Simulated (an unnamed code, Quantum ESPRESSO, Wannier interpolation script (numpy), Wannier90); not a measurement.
# Berry curvature and Hall response of MnHg, part 3 of 3

Aim: the intrinsic anomalous Hall and Nernst conductivities of MnHg, and how far they are converged.

Quantum ESPRESSO and Wannier90; PBE, plane waves, spinors with spin–orbit coupling; Wannier interpolation.

So far. Step 2 (The state with spin–orbit coupling): The run ends ferromagnetic, in the typed pattern.

## Step 9: Interpolation on dense meshes

Level of this step: Wannier interpolation of PBE plane-wave DFT on spinors with spin-orbit coupling, PseudoDojo norm-conserving fully relativistic potentials; rigid bands, intrinsic parts; majority spin along the axis (Wannier interpolation script (numpy)).

Now the model is summed over the zone. Several meshes show the convergence; the finer ones use the symmetry of the state to skip equivalent points.

A script takes Wannier90's subspace and gauge as they are, with no iterations of its own, and reads the exact spin matrices. Pairs of states closer than 0.02 eV are damped in the spin and orbital sums (the key broadening serves the optics alone). Meshes are rounded to multiples of the Wannier mesh, and the results are averaged over the point group, which imposes its zeros and equalities. Vectors are given as (σ_yz, σ_zx, σ_xy). The axis is that of the majority spin, which the programs print as a positive magnetization (up less down electrons); the magnetic moment of electrons points against their spin, so papers that count along it give the other sign.

berry.in

```
seed = w
model = wannier90
reduce_mesh = true
fermi_energy = 16.70690
temperature = 300
threads = 2
electrons = 19
moments = -0.000 -0.000 3.929  0.000 -0.000 -0.015
meshes = 20 20 20  44 44 44  64 64 64
outer_window = 6.65 51.94
frozen_window = 6.65 19.71
broadening = 0.05
plane = -0.5 -0.5 -0.0  1 0 0  0 1 0
plane_points = 61
node_window = 0.2
node_mesh = 14
```

The run is started by

```console
> python berry.py berry.in
```

The program printed:

```text
Wannier interpolation of Berry-phase quantities

 bands 74, functions 36, k-points 64 (4 4 4), neighbours 6
 states in the outer window: 64 to 73; frozen: 22 to 26
 subspace: Omega_I = 25.7352 A^2 [...]; least singular value of the projections 2.35e-01; [...]; share on the trial orbitals 0.9891
 total spread 31.7863 A^2
   n      centre (A)                     spread (A^2)
   1    1.6386    2.3151    1.6509     1.0162
   2    1.6443    2.3633    1.6568     1.0407
   3    1.6415    1.6492    2.3280     1.0160
   4    1.6439    1.6440    0.9342     1.0413
   5    2.3157    1.6487    1.6585     1.0167
   6    0.9247    1.6441    1.6567     1.0408
[...]
sums are averaged over 16 operations of the point group (8 with time reversal)
 Fermi level of the model for 19 electrons at 300 K: 16.6376 eV (-69 meV from the typed one)
 model ready after 7 s

 anomalous Hall conductivity at the Fermi level (S/cm)
   mesh            T = 0: yz          zx          xy    |  T: yz          zx          xy       seconds   points summed
   20   20   20          0.0         0.0       -25.1  |         0.0         0.0       -18.3       9.4      8000
   44   44   44          0.0         0.0       -29.4  |         0.0         0.0        25.6       9.3      8064
   64   64   64          0.0         0.0        -3.2  |         0.0         0.0        14.8      29.6     25920
 mesh 20 20 20: spin Hall z:xy x:yz y:zx      93.4      -8.5     -46.7; orbital     617.2     796.9     808.0; Nernst   0.000   0.000  -0.475
 mesh 44 44 44: spin Hall z:xy x:yz y:zx     108.2     -25.2     -60.5; orbital     647.2     732.0     760.2; Nernst   0.000   0.000  -0.312
 mesh 64 64 64: spin Hall z:xy x:yz y:zx     104.6     -14.8     -64.2; orbital     650.0     727.9     749.1; Nernst   0.000   0.000  -0.167
 largest part removed by the averaging on the shifted mesh 20 20 20 (noise of model and mesh): ahc 11, shc 27, ohc 120

 at the Fermi level, T = 300 K: states below 18.999, density of states 1.310 /eV a cell
 anomalous Nernst conductivity yz zx xy (A/(m K)):     0.000     0.000    -0.167
 plasma energies xx yy zz (eV):    5.987    5.987    5.715
 spin moment of the model (muB):    0.000    0.000    4.000
 orbital moment about the atoms (muB):   0.0000   0.0000   0.0249
 spin Hall conductivity ((hbar/e) S/cm); rows current, columns field
   x         0.0        0.0        0.0
             0.0        0.0      -14.8
             0.0       64.2        0.0
   y         0.0        0.0       14.8
             0.0        0.0        0.0
           -64.2        0.0        0.0
   z         0.0      104.6        0.0
          -104.6        0.0        0.0
             0.0        0.0        0.0
 orbital (atom-centred) Hall conductivity ((hbar/e) S/cm); rows current, columns field
   x         0.0        0.0        0.0
             0.0        0.0      727.9
             0.0     -749.1        0.0
   y         0.0        0.0     -727.9
             0.0        0.0        0.0
           749.1        0.0        0.0
   z         0.0      650.0        0.0
          -650.0        0.0        0.0
             0.0        0.0        0.0
[...]
curvature map on 61 x 61 points: largest |Omega| x y z (A^2)        1.2        1.2       39.2

 touching points of neighbouring bands within 0.2 eV: 26 found (3 s; the search isn't exhaustive)
    k (fractional)              lower band  E-EF (eV)  Chern number
   0.1182   0.1648   0.1634       18       0.176 line or unresolved
  -0.2761   0.0880   0.0000       19       0.174 line or unresolved
   0.0831  -0.2753   0.0000       19       0.174 line or unresolved
   0.1224  -0.1687  -0.1670       18       0.166 line or unresolved
  -0.2736  -0.0712   0.0000       19       0.171 line or unresolved
  -0.0786  -0.2746   0.0000       19       0.173 line or unresolved
   0.2853   0.1331   0.0000       19       0.175 line or unresolved
  -0.1646  -0.1181  -0.1631       18       0.176 line or unresolved
   0.1433   0.2881   0.0000       19       0.171 line or unresolved
  -0.2698   0.0271   0.0000       19       0.166 line or unresolved
   0.0460  -0.2710   0.0000       19       0.168 line or unresolved
   0.2967   0.1703   0.0000       19       0.151 line or unresolved
   0.1734   0.2978   0.0000       19       0.145 line or unresolved
   0.0000   0.0000  -0.2614       19       0.154       -1
   0.1686  -0.1224   0.1669       18       0.166 line or unresolved
   0.2865  -0.1375   0.0000       19       0.174 line or unresolved
  -0.1060   0.2793   0.0000       19       0.176 line or unresolved
   0.2743   0.0762   0.0000       19       0.173 line or unresolved
   0.0340   0.2701   0.0000       19       0.167 line or unresolved
   0.2814   0.1167   0.0000       19       0.177 line or unresolved
   0.0522   0.2715   0.0000       19       0.169 line or unresolved
   0.2867   0.1382   0.0000       19       0.174 line or unresolved
   0.0976   0.2777   0.0000       19       0.175 line or unresolved
  -0.1305   0.2847   0.0000       19       0.174 line or unresolved
   0.2876  -0.1417   0.0000       19       0.173 line or unresolved
   0.0000   0.0000   0.2614       19       0.154       +1

 done after 62 s
```

Wall time 62 s (2 threads of Intel Xeon 6975P-C (Granite Rapids), shared host); peak memory 0.34 GiB.

Counting electrons on the dense mesh moves the Fermi energy by -69 meV from the typed one; the mesh and smearing of the self-consistent run and the miss of the model all enter. All sums of the script use the moved value.

The model follows the run's bands within 1.5 eV of the Fermi energy to 20 meV r.m.s. and 148 meV at worst, inside the 50 and 400 meV that were set as limits.

On the meshes from coarse to fine the Hall conductivity along the spin axis at 300 K reads -18, 26 and 15 S/cm. The value is small, and the last step changes it by about 11.

On the meshes from coarse to fine the spin Hall component z:xy at 300 K reads 93, 108 and 105 (hbar/e) S/cm. The last step changes it by about 3 %.

T = 300 K, mesh [64, 64, 64]. Anomalous Hall conductivity, xy against shift of the Fermi energy, zero at the neutral filling:

shift of the Fermi energy (eV), anomalous Hall conductivity, xy (S/cm) and a bar from the least value:
```
    -1.50       -148 ##########
    -1.35       -198 ########
    -1.20       -246 ######
    -1.05       -302 ####
    -0.95       -349 ##
    -0.80       -412 
    -0.65       -360 ##
    -0.50       -275 #####
    -0.35       -195 ########
    -0.20        -70 #############
    -0.05          0 ###############
     0.00         15 ################
     0.05         25 ################
     0.20        -24 ###############
     0.35       -107 ###########
     0.50       -361 ##
     0.65       -378 #
     0.80        249 #########################
     0.95        283 ##########################
     1.05         83 ###################
     1.20        -38 ##############
     1.35       -119 ###########
     1.50        387 ##############################
```

T = 300 K, mesh [64, 64, 64]. Spin Hall conductivity, z:xy against shift of the Fermi energy, zero at the neutral filling:

shift of the Fermi energy (eV), spin Hall conductivity, z:xy ((hbar/e) S/cm) and a bar from the least value:
```
    -1.50        272 ##############################
    -1.40        224 ###########################
    -1.35        199 ##########################
    -1.25        163 ########################
    -1.20        163 ########################
    -1.10        156 #######################
    -1.00        144 #######################
    -0.95        134 ######################
    -0.85        141 #######################
    -0.75        184 #########################
    -0.70        191 #########################
    -0.60        166 ########################
    -0.55        159 ########################
    -0.45        158 ########################
    -0.35        146 #######################
    -0.30        142 #######################
    -0.20        130 ######################
    -0.10        120 #####################
    -0.05        113 #####################
     0.00        105 ####################
     0.05         93 ####################
     0.10         78 ###################
     0.20         25 ################
     0.30        -34 #############
     0.35        -41 ############
     0.45       -128 #######
     0.55       -184 ####
     0.60       -226 ##
     0.70       -256 
     0.75       -218 ##
     0.85       -192 ####
     0.95       -149 ######
     1.00       -140 #######
     1.10        -83 ##########
     1.20         -7 ##############
     1.25         61 ##################
     1.35         16 ###############
     1.40        -29 #############
     1.50        -30 #############
```

Sign(Ω) log10(1 + |Ω|/Å²), Ω along z of the filled states over k along [1.0, 0.0, 0.0] and k along [0.0, 1.0, 0.0].

Ten even steps from '_' (-0.99) to '@' (0.11), each cell a mean:
```
..--++##%%####@@@@%%%%%%%%%%%%%%%%%%%%%%%%@@@@####%%##++--..
====**########%%%%%%%%%%%%%%%%%%%%%%%%%%%%%%%%########**====
################%%%%%%%%%%%%%%%%%%%%%%%%%%%%################
%%%%####++++##**####%%%%%%%%%%%%%%%%%%%%####**##++++####%%%%
########**%%%%%%%%########################%%%%%%%%**########
@@@@%%##**##%%@@@@**##%%%%%%@@@@%%%%%%##**@@@@%%##**##%%@@@@
@@%%%%%%%%##%%##::__++##@@@@@@@@@@@@##++__..##%%##%%%%%%%%@@
%%%%%%%%%%######==**@@@@@@@@@@@@@@@@@@@@**==######%%%%%%%%%%
%%%%%%%%%%####%%##%%@@@@@@@@@@@@@@@@@@@@%%##%%####%%%%%%%%%%
%%%%%%%%%%####%%@@@@@@@@@@@@@@@@@@@@@@@@@@@@%%##%%%%%%%%%%%%
%%%%%%%%%%%%##@@@@@@@@@@@@@@@@@@@@@@@@@@@@@@@@##%%%%%%%%%%%%
%%%%%%%%%%%%##@@@@@@@@@@@@@@@@@@@@@@@@@@@@@@@@##%%%%%%%%%%%%
%%%%%%%%%%####%%@@@@@@@@@@@@@@@@@@@@@@@@@@@@%%##%%%%%%%%%%%%
%%%%%%%%%%####%%##%%@@@@@@@@@@@@@@@@@@@@%%##%%####%%%%%%%%%%
%%%%%%%%%%######==**@@@@@@@@@@@@@@@@@@@@**==######%%%%%%%%%%
@@%%%%%%%%##%%##..__++##@@@@@@@@@@@@##++__..##%%##%%%%%%%%@@
@@@@%%##**##%%@@@@**##%%%%%%@@@@%%%%%%##**@@@@%%##**##%%@@@@
########**%%%%%%%%########################%%%%%%%%**########
%%%%####++++##**####%%%%%%%%%%%%%%%%%%%%####**##++++####%%%%
################%%%%%%%%%%%%%%%%%%%%%%%%%%%%################
====++########%%%%%%%%%%%%%%%%%%%%%%%%%%%%%%%%########++====
..::++##%%####@@@@%%%%%%%%%%%%%%%%%%%%%%%%@@@@####%%##++::..
```
Columns: k along [1.0, 0.0, 0.0] from -0.5 to 0.5; rows upwards: k along [0.0, 1.0, 0.0] from -0.5 to 0.5.

Touching points found near the Fermi energy:

```tsv
k1	k2	k3	lower band of the model	E - EF (eV)	Chern number (0: line or unresolved)
0.1182	0.1648	0.1634	18	0.176	0
-0.2761	0.088	0	19	0.174	0
0.0831	-0.2753	0	19	0.174	0
0.1224	-0.1687	-0.167	18	0.166	0
-0.2736	-0.0712	0	19	0.171	0
-0.0786	-0.2746	0	19	0.173	0
0.2853	0.1331	0	19	0.175	0
-0.1646	-0.1181	-0.1631	18	0.176	0
0.1433	0.2881	0	19	0.171	0
-0.2698	0.0271	0	19	0.166	0
0.046	-0.271	0	19	0.168	0
0.2967	0.1703	0	19	0.151	0
0.1734	0.2978	0	19	0.145	0
0	0	-0.2614	19	0.154	-1
0.1686	-0.1224	0.1669	18	0.166	0
0.2865	-0.1375	0	19	0.174	0
-0.106	0.2793	0	19	0.176	0
0.2743	0.0762	0	19	0.173	0
0.034	0.2701	0	19	0.167	0
0.2814	0.1167	0	19	0.177	0
0.0522	0.2715	0	19	0.169	0
0.2867	0.1382	0	19	0.174	0
0.0976	0.2777	0	19	0.175	0
-0.1305	0.2847	0	19	0.174	0
0.2876	-0.1417	0	19	0.173	0
0	0	0.2614	19	0.154	1
```

Lorentzian half width 0.05 eV; sound only where both levels lie in the frozen window. Interband conductivity against photon energy:

```tsv
photon energy (eV)	Re xx = Re yy (S/cm)	Re zz (S/cm)	Re xy (S/cm)	Im xy (S/cm)
0.0000	1594	1329	-6	0
0.2500	4382	6257	-164	-13
0.5000	1991	2294	-92	-143
0.7500	2452	2638	-4	-45
1.0000	2396	2526	-17	-56
1.2500	2343	2409	4	-28
1.5000	2667	2677	9	-30
1.7500	3103	3100	2	101
2.0000	3478	3492	-135	1
2.2500	3651	3592	-153	-93
2.5000	3583	3460	-86	-220
2.7500	3604	3503	10	-195
3.0000	3905	3865	83	-88
3.2500	4618	4785	127	-100
3.5000	5434	5305	42	-165
3.7500	5104	5134	-27	-51
4.0000	5139	5046	143	-143
4.2500	6403	6645	-67	62
4.5000	8453	8520	-16	-467
4.7500	8227	7863	449	-283
5.0000	5560	5901	376	144
5.2500	4310	4272	212	189
5.5000	3569	3525	54	122
5.7500	3052	3014	57	55
6.0000	3081	3050	91	13
```

## Step 10: Spin Hall conductivity by postw90

postw90 gives one component by its own formula, as a check of size and sign.

w.win

```
(the same file with)
berry = true
berry_task = shc
shc_method = qiao
berry_kmesh = 12 12 12
shc_alpha = 1
shc_beta = 2
shc_gamma = 3
kubo_adpt_smr = false
kubo_smr_fixed_en_width = 0.05
fermi_energy_min = 15.7069
fermi_energy_max = 17.7069
fermi_energy_step = 0.1
```

The run is started by

```console
> OMP_NUM_THREADS=1 mpirun -n 2 postw90.x w > shc.out
```

The program printed:

```text
[excerpt: banners, tables of k-points and intermediate centres left out]
                                    SYSTEM
                                    ------
                              Lattice Vectors (Ang)
                    a_1     3.288000   0.000000   0.000000
                    a_2     0.000000   3.288000   0.000000
                    a_3     0.000000   0.000000   3.313000
                   Unit Cell Volume:      35.81666  (Ang^3)
                        Reciprocal-Space Vectors (Ang^-1)
                    b_1     1.910944   0.000000   0.000000
                    b_2     0.000000   1.910944   0.000000
                    b_3     0.000000   0.000000   1.896524
 *----------------------------------------------------------------------------*
 |   Site       Fractional Coordinate          Cartesian Coordinate (Ang)     |
 +----------------------------------------------------------------------------+
 | mn   1   0.50000   0.50000   0.50000   |    1.64400   1.64400   1.65650    |
 | hg   1   0.00000   0.00000   0.00000   |    0.00000   0.00000   0.00000    |
 *----------------------------------------------------------------------------*
 *-------------------------------- POSTW90 -----------------------------------*
 |  Number of Wannier Functions               :                36             |
 |  Number of electrons per state             :                 1             |
 |  Scissor shift applied to conduction bands :             0.000             |
 |  Number of valence bands                   :       not defined             |
 |  Fermi energy     :      21 steps from   15.707 to   17.707 eV             |
 |  Output verbosity (1=low, 5=high)          :                 1             |
 |  Timing Level (1=low, 5=high)              :                 1             |
[... cut ...]
 +----------------------------------------------------------------------------+
 | Completeness relation is fully satisfied [Eq. (B1), PRB 56, 12847 (1997)]  |
 +----------------------------------------------------------------------------+
 |                  b_k Vectors (Ang^-1) and Weights (Ang^2)                  |
 |                  ----------------------------------------                  |
 |            No.         b_k(x)      b_k(y)      b_k(z)        w_b           |
 |            ---        --------------------------------     --------        |
 +----------------------------------------------------------------------------+
 |                           b_k Directions (Ang^-1)                          |
 |                           -----------------------                          |
 |            No.           x           y           z                         |
 |            ---        --------------------------------                     |
 +----------------------------------------------------------------------------+
 Reading restart information from file w.chk :
 written on   at 19:39:52 ... done
 Reading overlaps from w.mmn in get_AA_R
 Reading spin matrices from w.spn in get_SS_R : Created
 Reading spin matrices from w.spn in get_SHC_R : Created
 Reading overlaps from w.mmn in get_SHC_R
 Properties calculated in module  b e r r y
   * Spin Hall Conductivity
     Qiao's SHC (Phys.Rev.B 98.214402)
     Fermi energy scan
 Calculation started
   k-points       wall      diff
 Interpolation grid: 12 12 12
 Using fixed smearing
       fixed smearing width    0.050 eV
 Output data files related to Spin Hall conductivity:
   * w-shc-fermiscan.dat
 All done: postw90 exiting
```

T = 0 K, mesh [12, 12, 12]. Table of spin Hall conductivity, z:xy by shift of the Fermi energy, zero at the Fermi energy typed for the model:

```tsv
shift of the Fermi energy (eV)	spin Hall conductivity, z:xy ((hbar/e) S/cm)
-1.000	36.8
-0.900	1274
-0.800	263
-0.700	154
-0.600	116
-0.500	152
-0.400	90.8
-0.300	1217
-0.200	-69
-0.100	-7.3
0.000	-49.6
0.100	193
0.200	-527
0.300	-98.9
0.400	650
0.500	-45
0.600	-85.2
0.700	-107
0.800	47
0.900	-60.8
1.000	-61
```

The scan is centred on the Fermi energy typed for the model. At zero temperature and on this coarse mesh it is a rough check: at zero shift it gives -49.6, and the dense sum at 300 K gave 105 for this component, at a Fermi energy moved by -69 meV. The two also damp close pairs of states differently (0.05 and 0.02 eV), which matters where spin–orbit splittings are that small.

## Step 11: What came out

* state: ferromagnetic
* anomalous Hall conductivity at 300 K (yz, zx, xy): 0, 0, 15 S/cm
* anomalous Nernst conductivity at 300 K: 0, 0, -0.17 A/(m K), in doubt
* spin Hall conductivity z:xy (spin:current,field) at 300 K: 105 (hbar/e) S/cm
* Wannier functions: 36, miss along the path 20 meV r.m.s. near the Fermi energy

What this shows: At 300 K the intrinsic Hall conductivity along the spin axis is 15 S/cm. The spin Hall conductivity z:xy is 105 (hbar/e) S/cm. Within ±1.0 eV this spin Hall component is largest in size, about -256, with the Fermi energy shifted by 0.70 eV, and it changes sign in that range; away from zero shift the mesh wasn't checked. In doubt: the Nernst value (not converged in the mesh). A shift of the Fermi energy by ±0.1 eV moves the largest component between -19.4 and 33 S/cm, so doping, disorder or another functional can change it much. The curvature on the map reaches about 39 Å². The search found 2 touching points with a Chern number within 0.2 eV of the Fermi energy; their charges sum to +0. In the results only the spin Hall component with the spin along the moments is given; where spin–orbit splittings are small, it also hangs on the damping of close pairs (0.02 eV here). Only the intrinsic part is computed; wherever there are carriers, scattering adds side-jump and skew parts of either sign. The typed magnetic state was kept; it was not shown to be the lowest, and a real sample may order otherwise.

[Logs and program files are shortened in this print: banners, set-up blocks, solver, clock and traceback lines can be left out without a mark of their own.]

[Logs are printed without paths, hosts, clocks, repeated set-up lines and the standing remarks that a program may print on its own settings, such as how far it seeks lower states.]

[Hosts, paths, dates, database ids (printed as entryN), source tags and the programs' standing remarks are cut or masked in the printed files.]

[Where a cell is said to come from a database of computed structures, the database is the Materials Project.]

[Lattice constants of own cells that a recipe calls measured were typed without a cited source.]

[This study's Quantum ESPRESSO runs used version 7.5.]
